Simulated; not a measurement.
# As_O (0) in a 48-atom cell of ThGeO4 (I4_1/amd), part 2 of 2

Aim: the structure, spin and electronic states of As_O in ThGeO4 (I4_1/amd) with charge 0. The model is a cell of 48 host atoms with 1 O taken out and 1 As put in.

Plane-wave PAW DFT, PBEsol; relaxation and single points of a defect supercell.

So far: Starting point; Geometry, PBEsol.

## (3) Levels and charges at this geometry

Level of this step: plane-wave PAW DFT, PBEsol; single point of a neutral defect supercell on the structure relaxed with PBEsol.

Defect states can disperse in a cell of this size, so the energy is taken again at a 2×2×2 shifted mesh, on the relaxed structure. This run also reports how far each state near the gap is spread, and the spin density at the nuclei.

The sampling is now a 2×2×2 shifted mesh.

File q0_M1.point/input.yaml:

```yaml
crystal:
  checkpoint: "../q0_M1.relax.run"
  host: checkpoint
basis:
  ecutwfc: 420
  xc_grid: 2
hamiltonian:
  xc: pbesol
kpoints:
  mp_grid: { grid: [2, 2, 2], shift: [0.5, 0.5, 0.5] }
magnetization:
  spin_polarized: true
  initial_magnetization: 1
  spin_locking: { lock_magnetization: hard }
scf:
  occupations: { method: fermi_dirac, width: 0.01 }
  max_iter: 100
output:
  forces: true
  eigenvalues: true
  charged_corrections:
    epsilon: [3.93, 3.93, 4.27]
    static_epsilon: [14.55, 14.55, 13.71]
    defect_position: [0.319172, 0.501795, 0.498205]
  eigenstates: { localisation: true }
  populations: true
  efg: {}
  band_densities: [{ bands: [v1, v1] }, { bands: [c1, c1] }]
  write_density: true
  write_potential: true
  volumetric_format: npy
checkpoint:
  read: "../q0_M1.relax.run"
  write: "../q0_M1.point.run"
  compress: false
  write_wavefunctions: false
  write_every: 100000
```

On the command line:

```console
$ dft run input.yaml --threads 4 --pin off --max-ram 7536MiB --backend cpu --events-out ev --progress --plain --runs-dir out
```

Numbers of over 12 decimals in the logs are rounded to 6 here.

The log of the run:

```text
[...]
crystal.checkpoint: the structure is that of <dir>, a `relax` run, at its step 19: its result, under pbesol at a charge of 0 e; 48 atoms read, 0 with a starting moment; crystal.structure_sha256 for this input is
Th: projections on atomic orbitals take those of the free atom [Xe 4f14 5d10] 5f0 6s2 6p6 6d2 7s2, of charge +0.00 (hamiltonian.pseudopotentials.projection_atoms); [...]
Th: output.efg is read without spin–orbit coupling, which moves field gradients at and beside such atoms by some per cent and up to a factor of two; PAW files take it under magnetization.noncollinear and magnetization.spin_orbit
[...]
Crystal: 48 atoms, lattice volume = 684.155 Å³
Basis set: ecut = 420 eV, 13357 PW (Γ), exchange–correlation on 144×144×144 points (8 copies of the dense FFT grid, shifted against one another)
Bands: 253, of which v1, the nominal top of the filled ones, is band 205 counted from 1 (204 counted from 0)
Symmetry: 1 space group operations
[...]
k-points: 4 of 8 (time reversal used)
[...]
Stability of the state it starts from, as read at its close in the collinear treatment: not read negative (Ritz values of 1 − χ₀K, real part plus size of imaginary part, from 1.1 to 1.3, by its mixing steps under no symmetry); [...]
Starting moments: Σ|m| = 1 μB on 48 of 48 sites; this step starts from the density that it was given
[...]
iter 1 solved again at ethr=6.78e-7 eV; its pass at ethr=3.10e-3 eV (dr2=2.77e-3 eV) is discarded
[...]
SCF iter   8: F=-160725.814800 eV  HF=-160725.814800 eV  |F-HF|=2.33e-10  |Δ(HF+E_count)|=   1.90e-8  Δρ=6.59e-7 (↑6.59e-7 ↓6.34e-7)  dr2=1.02e-8  dr2_m=1.37e-10  M=1.000 μB ∫|m|=1.077 μB  ethr=1.71e-11  ⟨swp⟩=8.0  Hψ=11824  notcnv=0
SCF 1 converged in 8 iterations: F = -160725.814800 eV  dr2 = 1.02e-8
[...]
SCF converged after 8 iterations
[...]
Magnetization: 1.0000 μB (205.0000 up, 204.0000 down)
Absolute magnetization: 1.0764 μB (∫|ρ↑−ρ↓|, with the PAW one-centre terms)
[...]
Per-site moments (μB) at R_I (Å): [(-0.000181563, 0.969233), (0.014466, 0.953539), (0.000141842, 0.964091), [... 45 left out ...]
Free energy (F): -160725.814800 eV
[...]
Internal energy: -160725.814800 eV  (E = F + TS)
E sigma→0 (E₀):  -160725.814800 eV
Fermi energy:    10.137460 (↑ 11.027683, ↓ 10.045810) eV
[...]
--- Forces (eV/Å), atoms counted from 1 ---
  atom   1  Th     0.06583280    -0.05137001     0.01968937
  atom   2  Th    -0.01302536     0.07494130    -0.08371793
  [... 2 atoms left out ...]
  atom   5  Th    -0.03124541    -0.03668738    -0.02239915
  [... 9 atoms left out ...]
  atom  15  Ge    -0.02033757     0.05510612     0.03756076
  [... 3 atoms left out ...]
  atom  19  O      0.00667627    -0.01445959    -0.05601678
  [... 1 atom left out ...]
  atom  21  O     -0.06705803    -0.03027910    -0.03246693
  atom  22  O      0.00154998     0.00298776    -0.03954096
  [... 3 atoms left out ...]
  atom  26  O      0.01816522    -0.00473770    -0.00405272
  [... 3 atoms left out ...]
  atom  30  As     0.07980812    -0.03989761     0.02563131
  [... 10 atoms left out ...]
  atom  41  O      0.01100706     0.02242001     0.06816179
  [... 5 atoms left out ...]
  atom  47  O      0.01959116    -0.01620498     0.02458980
  [... 1 atom left out ...]
  max |Σ_I F_I| component: 2.71e-5 eV/Å
--- PAW observables at the nuclei: V_zz in 10²¹ V/m², potentials from the cell's mean, atoms counted from 1 ---
  [... 2 lines on atoms farther from the defect left out ...]
  atom   2  Th V_zz =   +22.098930   η = 0.1988   by run symmetry: allowed
            electrostatic potential = -20415.115499 V   contact ρ = 31035302.205103 e/Å³   contact ρ_s (e/Å³): all electrons +1.026777, valence +1.140971
  [... 4 lines on atoms farther from the defect left out ...]
  atom   5  Th V_zz =   -17.378384   η = 0.7761   by run symmetry: allowed
[...]
atom  15  Ge V_zz =    +6.726129   η = 0.7266   by run symmetry: allowed
[...]
atom  19  O  V_zz =    +7.820613   η = 0.1973   by run symmetry: allowed
[...]
atom  21  O  V_zz =    +8.030098   η = 0.3939   by run symmetry: allowed
[...]
atom  22  O  V_zz =    +8.644803   η = 0.0406   by run symmetry: allowed
[...]
atom  26  O  V_zz =    +8.345052   η = 0.2030   by run symmetry: allowed
[...]
atom  30  As V_zz =   -28.137030   η = 0.8580   by run symmetry: allowed
[...]
atom  41  O  V_zz =    +8.825070   η = 0.1961   by run symmetry: allowed
[...]
atom  47  O  V_zz =    +8.339705   η = 0.1550   by run symmetry: allowed
[...]
--- Band table (eV; the first three rows and the last of 8) ---
[...]
[... further k-points left out ...]
--- Löwdin populations: 48 sites ---
  site symbol       q [e]    m [muB]
     0     Th     10.8692    -0.0026
     1     Th     10.8921     0.0424
  [... 2 atoms left out ...]
     4     Th     10.9737     0.0335
  [... 9 atoms left out ...]
    14     Ge     12.8420     0.0121
  [... 3 atoms left out ...]
    18      O      6.5890     0.0111
  [... 1 atom left out ...]
    20      O      6.6086     0.0990
    21      O      6.6105     0.0049
  [... 3 atoms left out ...]
    25      O      6.6087     0.0006
  [... 3 atoms left out ...]
    29     As     15.1217     0.6283
  [... 10 atoms left out ...]
    40      O      6.6209     0.0050
  [... 5 atoms left out ...]
    46      O      6.5933     0.0141
  [... 1 atom left out ...]
  spilling = 0.003906 (of n_electrons = 409.000000)
--- Band densities, each state counted as filled ---
  window                                       electrons  max residual (eV)  cut levels
  bands: [v1, v1]                    1.000000 + 1.000000             3.1e-4           0
  bands: [c1, c1]                    1.000000 + 1.000000             3.8e-4           0
```

It took 1.8 min on 4 threads of Arm Neoverse V2, shared host; peak memory 3.8 GiB.

The column dr2 measures how far the density is from self-consistency, as an energy; F and HF (Harris–Foulkes) agree once it is small.

Under PBEsol at a 2×2×2 shifted mesh the largest force component on this structure is 0.08 eV/Å.

From eigenstates.tsv, first k-point; energies on the run's zero. The participation number counts the atoms that a state is spread over, of 48; bands count from 0.

| spin | band | energy (eV) | occupation | participation | largest share on | share |
| --- | --- | --- | --- | --- | --- | --- |
| down | 198 | 7.725 | 1.00 | 26.6 | O44 | 0.08 |
| down | 199 | 7.795 | 1.00 | 22.7 | O34 | 0.10 |
| down | 200 | 7.837 | 1.00 | 22.7 | O35 | 0.07 |
| down | 201 | 7.932 | 1.00 | 28.2 | O37 | 0.08 |
| down | 202 | 8.812 | 1.00 | 8.4 | As30 | 0.26 |
| down | 203 | 9.612 | 1.00 | 3.5 | As30 | 0.51 |
| down | 204 | 10.521 | 0.00 | 3.6 | As30 | 0.50 |
| down | 205 | 12.261 | 0.00 | 44.5 | Ge13 | 0.04 |
| down | 206 | 12.852 | 0.00 | 23.8 | Th5 | 0.09 |
| down | 207 | 12.912 | 0.00 | 25.4 | Th5 | 0.09 |
| down | 208 | 13.040 | 0.00 | 15.8 | Th2 | 0.18 |
| up | 199 | 7.781 | 1.00 | 22.4 | O34 | 0.10 |
| up | 200 | 7.830 | 1.00 | 22.6 | O35 | 0.07 |
| up | 201 | 7.923 | 1.00 | 27.3 | O37 | 0.08 |
| up | 202 | 8.698 | 1.00 | 8.7 | As30 | 0.25 |
| up | 203 | 9.437 | 1.00 | 3.6 | As30 | 0.50 |
| up | 204 | 9.809 | 1.00 | 3.6 | As30 | 0.50 |
| up | 205 | 12.244 | 0.00 | 44.6 | Ge13 | 0.04 |
| up | 206 | 12.832 | 0.00 | 23.0 | Th5 | 0.10 |
| up | 207 | 12.896 | 0.00 | 26.2 | Th5 | 0.08 |
| up | 208 | 13.007 | 0.00 | 15.2 | Th2 | 0.20 |
| up | 209 | 13.072 | 0.00 | 19.0 | Th2 | 0.12 |

Under PBEsol at the first k-point of a 2×2×2 shifted mesh, the highest filled state is spin up, spread over 4 of 48 atoms, and the lowest empty one, 0.71 eV above it, is spin down, spread over 4 of 48 atoms.

Valence electrons by atom (Löwdin), nearest atoms first, with the excess over far atoms of the same element, which can also hold differences between inequivalent host sites (the log counts sites from 0):

| atom | distance from the centre (Å) | electrons | excess |
| --- | --- | --- | --- |
| As30 | 1.24 | 15.122 | - |
| Ge15 | 2.04 | 12.842 | 0.318 |
| Th2 | 2.52 | 10.892 | 0.060 |
| Th5 | 2.58 | 10.974 | 0.142 |
| O19 | 2.71 | 6.589 | -0.018 |
| O41 | 2.73 | 6.621 | 0.014 |
| O47 | 3.01 | 6.593 | -0.014 |
| O26 | 3.04 | 6.609 | 0.001 |

The largest moments in the atoms' spheres: As30 0.24, O21 0.09, O25 0.07, Th2 0.01, O47 0.01, Th5 0.01 μB.

Contact couplings A = (2/3) μ0 ge μB gN μN ρs / (2S h), for each element's most abundant magnetic isotope:

| atom | isotope | distance from the centre (Å) | contact spin density (e/Å³) | A (MHz) |
| --- | --- | --- | --- | --- |
| O21 | 17O | 3.17 | 0.441 | -39.6 |
| Th2 | 229Th | 2.52 | 1.03 | 21.9 |
| O25 | 17O | 3.33 | 0.211 | -19.0 |
| Th5 | 229Th | 2.58 | 0.752 | 16.0 |
| As30 | 75As | 1.24 | 0.127 | 14.5 |
| Ge15 | 73Ge | 2.04 | -0.602 | 14.0 |
| Th8 | 229Th | 4.71 | 0.607 | 13.0 |
| O47 | 17O | 3.01 | 0.0648 | -5.8 |
| Th7 | 229Th | 4.98 | 0.152 | 3.2 |
| O17 | 17O | 4.70 | 0.0356 | -3.2 |

Spin density in the ab plane at fractional z = 0.498, through the centre, with atoms of Th and Ge and As and O within 0.45 Å of it.

Values in units of 1e-2 e/Å³, 13 rows by 16 columns, each cell a mean:
```
 0.0  0.0  0.0  0.0  0.0  0.0  0.0  0.0  0.0  0.0  0.0  0.0  0.0  0.0  0.0  0.0
 0.0 -0.1  0.0  0.1  0.0  0.0  0.0  0.0  0.0  0.0  0.0  0.0  0.0  0.0  0.0  0.0
 0.0  0.0  0.4  0.8  0.6  0.1  0.0  0.0  0.0  0.0  0.0  0.0  0.0  0.0  0.1  0.0
 0.0  0.1  1.4  4.8  4.6  1.5  0.2  0.0  0.4  0.0  0.0  0.0  0.0  0.0  0.0  0.0
 0.0  0.0  0.8  4.2  4.3  4.3  0.9  0.0  0.3  0.3  0.0  0.0  0.0  0.0  0.0  0.0
 0.0  0.1 -0.3  0.3  1.8  2.0  0.5 -0.1  0.1  0.0  0.0  0.0  0.0  0.0  0.0  0.0
 0.0  0.0 -0.1 -0.3 -0.3 -0.1 -0.2 -0.3  0.4  0.1  0.0  0.0  0.0  0.1  0.0  0.0
 0.0  0.0  0.0 -0.1 -0.1 -0.1 -0.1 -0.2 -0.1  0.0  0.0  0.0  0.0  0.0  0.0  0.0
 0.0  0.0  0.0  0.0  0.0  0.0  0.0  0.0  0.0  0.0  0.0  0.0  0.0  0.0  0.0  0.0
 0.0  0.0  0.0  0.0  0.0  0.0  0.0  0.0  0.0  0.0  0.0  0.0  0.0  0.0  0.0  0.0
 0.0  0.0  0.0  0.0  0.0  0.0  0.0  0.0  0.0  0.0  0.0  0.0  0.0  0.0  0.0  0.0
 0.0  0.0  0.0  0.0  0.0  0.0  0.0  0.0  0.0  0.0  0.0  0.0  0.0  0.0  0.0  0.0
 0.0  0.0  0.0  0.0  0.0  0.0  0.0  0.0  0.0  0.0  0.0  0.0  0.0  0.0  0.0  0.0
```
Columns run along a (9.7 Å), rows up along b (9.7 Å). Atoms in or near the plane, at fractional coordinates: Th at (0.01, 0.99), Ge at (0.52, 0.50), As at (0.25, 0.62), O at (0.55, 0.66), O at (0.92, 0.75).

Valence density in the ab plane at fractional z = 0.498, through the centre, with atoms of Th and Ge and As and O within 0.45 Å of it. It is the smooth field of the valence electrons, not physical close to the nuclei.

Ten steps, logarithmic in the rise over the least value, from '_' (0 e/Å³) to '@' (31 e/Å³), each cell a mean:
```
::----::....::::::..::::........________________::----
------::..____......::::::........______________..::--
------::..__________..::::........____________......::
........______________..........______________::::::..
..______________________......________________::====--
::..____........________..::::::..____________..==++==
::..__....::--::....____..--++++--..____________::----
....__....--++**==....__..--++**++--..____________..::
..........--**##**--......::==++++--..______________..
..........::==++++--::::::--------::..____........____
............::::--::::::==####==::..______::----::..__
........____............--%%@@##::..______..--==--::..
........______________..::++####--..________::----::..
..........________________..::--::..________..::::::..
____......____________________....______________......
______________________________________________________
______________________________________________________
____________________......______________________....__
____________________::----::____________________......
____________________::==++==::..__________________....
..__________________..--====--....____....______......
::..____..::....______..------::..____..........::----
----::..::----::..______..........______........------
::----::..::----::......____....______________..::--::
```
Columns run along a (9.7 Å), rows up along b (9.7 Å). Atoms in or near the plane, at fractional coordinates: Th at (0.01, 0.99), Ge at (0.52, 0.50), As at (0.25, 0.62), O at (0.55, 0.66), O at (0.92, 0.75).

Electrostatic potential energy in the ab plane at fractional z = 0.498, through the centre, with atoms of Th and Ge and As and O within 0.45 Å of it. With pseudopotentials it is smooth inside the atoms' cores, unlike the true potential.

Ten even steps from '_' (-34 eV) to '@' (15 eV), each cell a mean:
```
______==##@@%%%%%%##**++**##%%@@@@@@@@@@@@@@@@%%++____
______--##%%@@@@%%##++==++##%%@@@@@@@@@@@@@@@@@@%%++__
--..::++##%%@@@@@@%%##++++**%%%%@@@@@@@@@@@@@@@@@@%%**
########%%@@@@@@@@@@%%######%%%%@@@@@@@@@@@@@@@@%%%%%%
@@%%%%%%%%@@@@@@@@@@@@%%%%%%%%@@@@@@@@@@@@@@@@%%==--**
%%@@@@@@%%%%%%%%@@@@@@@@@@%%##%%@@@@@@@@@@@@@@@@++::--
%%@@@@@@##**++**##@@@@@@@@**::::**@@@@@@@@@@@@@@@@**++
%%%%%%%%##++####**##@@@@@@##..__..##@@@@@@@@@@@@@@@@%%
######%%##++%%@@##++##%%%%##==....**@@@@@@@@@@@@@@%%%%
##****##%%##**####++####======++**%%@@@@@@@@@@@@@@%%%%
##****##%%%%##**++**##**--....--**%%@@@@@@@@****%%%%%%
%%######%%%%@@%%%%%%%%##--____..==##@@@@@@@@**--++%%%%
%%%%%%%%%%@@@@@@@@@@@@%%**::....--**%%@@@@@@%%**++##%%
%%@@%%@@@@@@@@@@@@@@@@@@%%**==--==##%%@@@@@@@@%%##**##
%%@@@@@@@@@@@@@@@@@@@@@@@@%%%%####%%@@@@@@@@@@%%######
%%@@@@@@@@@@@@@@@@@@@@@@@@@@@@@@@@@@@@@@@@@@@@@@%%%%%%
@@@@@@@@@@@@@@@@@@@@@@@@@@@@@@@@@@@@@@@@@@@@@@@@@@@@@@
@@@@@@@@@@@@@@@@@@@@@@@@@@@@@@@@@@@@@@@@@@@@@@@@@@@@@@
@@@@@@@@@@@@@@@@@@@@@@####%%@@@@@@@@@@@@@@@@@@@@@@@@@@
@@@@@@@@@@@@@@@@@@@@@@==::==%%%%@@@@@@@@@@@@@@@@@@@@@@
%%%%@@@@@@@@@@@@@@@@@@**::::**##%%@@@@@@@@@@@@%%######
==**%%@@@@@@@@@@@@@@@@@@##**##**##%%@@@@@@@@%%##++::::
__..**%%@@##**%%%%%%%%%%%%%%%%######%%@@@@@@%%##--____
____..**%%%%++**%%######%%%%%%%%%%%%%%@@@@@@@@##--____
```
Columns run along a (9.7 Å; values clipped at the 3rd and 97th percentile), rows up along b (9.7 Å). Atoms in or near the plane, at fractional coordinates: Th at (0.01, 0.99), Ge at (0.52, 0.50), As at (0.25, 0.62), O at (0.55, 0.66), O at (0.92, 0.75).

## (4) What came out

| Item | Value |
| --- | --- |
| charge | 0 |
| total moment | 1.00 μB, locked in the input |
| energy gained in the first finished relaxation of this state as set up | 7.09 eV, from the randomly displaced start |
| largest displacement from the ideal sites | 1.24 Å |
| neighbours of As30 | Ge 2.26, O 2.72, O 2.79, Th 2.84, O 2.87, O 2.94 Å |
| move of As30 off its site | 1.24 Å |
| highest filled state at the first k-point | spin up, spread over 4 of 48 atoms |
| lowest empty state at the first k-point | 0.71 eV above it, spin down, spread over 4 of 48 atoms |
| largest contact hyperfine coupling | -40 MHz (17O, O21) |

What this shows: At charge 0 the cell relaxes by 7.09 eV from its start (a figure that depends in part on that start) in its first finished relaxation; after the last one (PBEsol) atoms stand up to 1.24 Å from the ideal sites; at the first k-point the highest filled state is spread over 4 of 48 atoms and the lowest empty one lies 0.71 eV above it. The energy fell by 7.093 eV from the randomly displaced start; against the sites as typed, As30 ends farthest off, by 1.24 Å, once the mean shift is taken out. As30 ends 1.24 Å from where it was put, so the defect's name tells the start alone. Limits: PBEsol makes the gap too small and tends to spread out bound carriers; spin–orbit coupling, which can matter with heavy atoms, is left out.

[Logs are printed without paths, hosts, clocks, repeated set-up lines and the standing remarks that a program may print on its own settings, such as how far it seeks lower states.]

[Hosts, paths, dates, database ids (printed as entryN), source tags and the programs' standing remarks are cut or masked in the printed files.]

[A defect's name tells the site on which it was built; relaxed atoms can leave that site.]

[For some hosts the program warned that the k-mesh of the response run may be too coarse for force constants and the static dielectric constant; such warnings are not shown here.]
